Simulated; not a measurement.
Entries from a set of simulations; values are calculated unless marked as measured.

**Structural relaxation of Na3P6N11 (P2_13) (80 atoms)**

The cell holds 80 atoms: 12 Na, 24 P and 44 N. Cell: a = 10.112 Å, b = 10.112 Å, c = 10.112 Å, α = 90.0°, β = 90.0°, γ = 90.0°. It derives from Na3P6N11 (P2_13), repeated 1×1×1. Na3P6N11, space group P2_13, structure from the Crystallography Open Database, 1 x 1 x 1 conventional cells; every coordinate displaced by a Gaussian of 0.02 A; then relaxed.

- method: Kohn-Sham DFT, PBE, PAW (set soft_2), plane waves
- program: unnamed code
- settings of one run: cutoff 420 eV, 1×1×1 k-mesh, Gaussian occupations, smearing width 0.025 eV
- cost: 4 runs, 3.6 min in all on 4 threads of Arm Neoverse V1, shared host (the runs of this entry)
- notes: One k-point samples the zone, so gaps and level spacings can miss the band edges.
- energy change in the relaxation: -109.2 meV/atom
- r.m.s. displacement: 0.293 Å
- largest displacement: 1.419 Å
- free energy per atom: -661.3969 eV/atom
- density: 2.627 g/cm³
- pressure: 1.721 GPa
- r.m.s. force component: 0.00687 eV/Å
- spacing of highest filled and lowest empty level: 4.004 eV
- wall time of the 4 DFT runs: 3.6 min

Relaxation lowers the energy by 109 meV/atom and moves atoms by 0.29 Å r.m.s.; the r.m.s. force component goes from 2.1 to 0.0069 eV/Å, the pressure goes from 6.4 to 1.7 GPa, and the gap from 3.66 to 4.00 eV. First to last step the energy falls by 8.733 eV; the largest move, 1.42 Å, is that of Na8.

[Hosts, paths, dates, database ids (printed as entryN), source tags and the programs' standing remarks are cut or masked in the printed files.]
